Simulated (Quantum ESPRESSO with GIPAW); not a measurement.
**GaPO4: NMR parameters from first principles**

Wanted: NMR shieldings for each site of GaPO4.

What was measured: 31P isotropic shift -10.4 ppm, in “A gel aging effect in the synthesis of open-framework gallium phosphates: structure solution and solid-state NMR of a large-pore, open-framework material” (2017; PMC5789431), quoting earlier work. Shifts are on the scales named with the reference lines below.

Method: DFT, PBEsol, plane-wave PAW (pslibrary 1.0.0 recipes), scalar-relativistic, GIPAW; a patched development version of the program, in Quantum ESPRESSO with GIPAW 8.0dev (patched build).

### 1. Starting point

It takes space group P3_121 (No. 152, trigonal). The conventional cell has a = 4.899 Å, b = 4.899 Å, c = 11.034 Å, α = 90.00°, β = 90.00°, γ = 120.00°. Nearest to Ga lie 4 O at 1.82 to 1.83 Å. P has 4 O at 1.54 to 1.55 Å nearest. O has 1 P at 1.54 Å and 1 Ga at 1.83 Å nearest. Nearest to O lie 1 P at 1.55 Å and 1 Ga at 1.82 Å. Farther neighbours and most contacts between anions are not listed.

The cell is an entry of the Crystallography Open Database.

This structure had its atoms relaxed beforehand (DFT, PBEsol, plane-wave PAW (pslibrary 1.0.0 recipes), Quantum ESPRESSO with GIPAW), starting from the database entry, since shieldings follow bond lengths closely.

### 2. Self-consistent run

First the ground state. The response equations take the occupied wavefunctions as exact, so conv_thr is set much tighter than for an energy. No empty states are asked for: the response is solved without them. The mesh has a spacing of 0.50 Å⁻¹ at most. The PAW files were made with ld1.x from the pslibrary 1.0.0 recipes, with GIPAW reconstruction switched on.

File scf.in:

```
&control
  calculation = 'scf'
  prefix = 'x'
  outdir = './tmp/'
  pseudo_dir = './'
/
&system
  ibrav = 0
  nat = 18
  ntyp = 3
  ecutwfc = 70
  ecutrho = 420
  nbnd = 63
/
&electrons
  conv_thr = 1.0d-10
  mixing_beta = 0.7
  electron_maxstep = 100
/
ATOMIC_SPECIES
  Ga 69.723 Ga.pbesol-dn-kjpaw_psl.1.0.0-gipaw.UPF
  P 30.974 P.pbesol-n-kjpaw_psl.1.0.0-gipaw.UPF
  O 15.999 O.pbesol-n-kjpaw_psl.1.0.0-gipaw.UPF
CELL_PARAMETERS angstrom
  4.89900000 0.00000000 0.00000000
  -2.44950000 4.24265845 0.00000000
  0.00000000 0.00000000 11.03400000
ATOMIC_POSITIONS crystal
  Ga 0.54635410 0.54635410 -0.00000000
  Ga -0.00000000 0.45364590 0.66666667
  Ga 0.45364590 0.00000000 0.33333333
  P 0.54553230 0.54553230 0.50000000
  P -0.00000000 0.45446770 0.16666667
  P 0.45446770 -0.00000000 0.83333333
  O 0.59328287 0.87107487 0.46362804
  O 0.12892513 0.72220800 0.79696138
  O 0.27779200 0.40671713 0.13029471
  O 0.87107487 0.59328287 0.53637196
  O 0.72220800 0.12892513 0.20303862
  O 0.40671713 0.27779200 0.86970529
  O 0.59548982 0.91787846 0.94327396
  O 0.08212154 0.67761136 0.27660730
  O 0.32238864 0.40451018 0.60994063
  O 0.91787846 0.59548982 0.05672604
  O 0.67761136 0.08212154 0.72339270
  O 0.40451018 0.32238864 0.39005937
K_POINTS automatic
  3 3 2 0 0 0
```

On the command line:

```bash
> mpirun -np 8 pw.x -nk 4 -in scf.in > scf.out
```

The program printed:

```text
[...]
as large as its charge; the limit is 4.5
     Functions over the limit replaced by smooth ones with the moment of the charge, as mend_augmentation asks: 1
     This moves results (see INPUT_PW). Waves and levels in the save fit builds from 8.0dev_s219 on
     using ibrav=0 with symmetry is DISCOURAGED, use correct ibrav instead

     bravais-lattice index     =            0
     lattice parameter (alat)  =       9.2578  a.u.
     unit-cell volume          =    1547.6583 (a.u.)^3
     number of atoms/cell      =           18
     number of atomic types    =            3
     number of electrons       =       126.00
     number of Kohn-Sham states=           63
     kinetic-energy cutoff     =      70.0000  Ry
     charge density cutoff     =     420.0000  Ry
     scf convergence threshold =      1.0E-10
     mixing beta               =       0.7000
     number of iterations used =            8  plain     mixing
     Exchange-correlation= SLA-PW-PSX-PSC
                           (   1   4  10   8   0   0   0)
[...]
Ga               13.00    69.72300     Ga( 1.00)
     P                 5.00    30.97400     P ( 1.00)
     O                 6.00    15.99900     O ( 1.00)

      6 Sym. Ops. (no inversion) found ( 4 have fractional translation)
[...]
number of k points=     6
[...]
Dense  grid:   224927 G-vectors     FFT dimensions: (  64,  64, 144)

     Smooth grid:   122421 G-vectors     FFT dimensions: (  50,  50, 120)

     Check: negative core charge=   -0.000001

     Initial potential from superposition of free atoms

     starting charge     125.9914, renormalised to     126.0000
     Starting wfcs are   87 randomized atomic wfcs

     Self-consistent Calculation

     iteration #  1     ecut=    70.00 Ry     beta= 0.70
     Davidson diagonalization with overlap
     ethr =  1.00E-02,  avg # of iterations =  2.0

     total energy              =   -1479.43750398 Ry
     estimated scf accuracy    <       5.10836880 Ry

     iteration #  2     ecut=    70.00 Ry     beta= 0.70
     Davidson diagonalization with overlap
     ethr =  4.05E-03,  avg # of iterations =  6.8

     total energy              =   -1482.18271704 Ry
     estimated scf accuracy    <       2.89283031 Ry

     iteration #  3     ecut=    70.00 Ry     beta= 0.70
     Davidson diagonalization with overlap
     ethr =  2.30E-03,  avg # of iterations =  2.0

     total energy              =   -1481.97233419 Ry
     estimated scf accuracy    <       0.75591831 Ry

[...]
c_bands: 1 eigenvalues not converged on the other pools
[...]
c_bands:  1 eigenvalues not converged
     c_bands: 2 eigenvalues not converged on the other pools
[...]
c_bands: 3 eigenvalues not converged on the other pools
[...]
c_bands:  1 eigenvalues not converged
     c_bands: 1 eigenvalues not converged on the other pools
[...]
c_bands:  1 eigenvalues not converged
     c_bands: 2 eigenvalues not converged on the other pools
[...]
c_bands: 3 eigenvalues not converged on the other pools
[...]
total energy              =   -1483.13173680 Ry
[...]
iteration # 56     ecut=    70.00 Ry     beta= 0.70
     Davidson diagonalization with overlap
     ethr =  5.98E-13,  avg # of iterations =  2.0

     total energy              =   -1483.13173680 Ry
     estimated scf accuracy    <          1.8E-09 Ry

     iteration # 57     ecut=    70.00 Ry     beta= 0.70
     Davidson diagonalization with overlap
     ethr =  5.98E-13,  avg # of iterations =  7.0

     End of self-consistent calculation
     [one-electron energies left out]

!    total energy              =   -1483.13173680 Ry
     total all-electron energy =    -15506.032931 Ry
     estimated scf accuracy    <          6.2E-11 Ry

     The total energy is the sum of the following terms:
     one-electron contribution =    -569.42431768 Ry
     hartree contribution      =     378.52399535 Ry
     xc contribution           =    -217.32249115 Ry
     ewald contribution        =    -513.09724559 Ry
     one-center paw contrib.   =    -561.81167773 Ry

     convergence has been achieved in  57 iterations
[...]
JOB DONE.
```

It took 4.7 min on 8 MPI ranks of Arm Neoverse V2, shared host; peak memory 2.1 GiB.

It converged in 57 cycles to an estimated accuracy of 6e-11 Ry, on 6 irreducible k-points.

(Continued in part 2 of 2.)

[Banner, clock, file and message-heading lines were taken out of the pw.x and gipaw.x logs.]

[Logs are printed without paths, hosts, clocks, repeated set-up lines and the standing remarks that a program may print on its own settings, such as how far it seeks lower states.]

[Hosts, paths, dates, database ids (printed as entryN), source tags and the programs' standing remarks are cut or masked in the printed files.]

[Where no reference line passes its bar on scatter, no shift is given, so a measured shift of this compound may stand uncompared.]
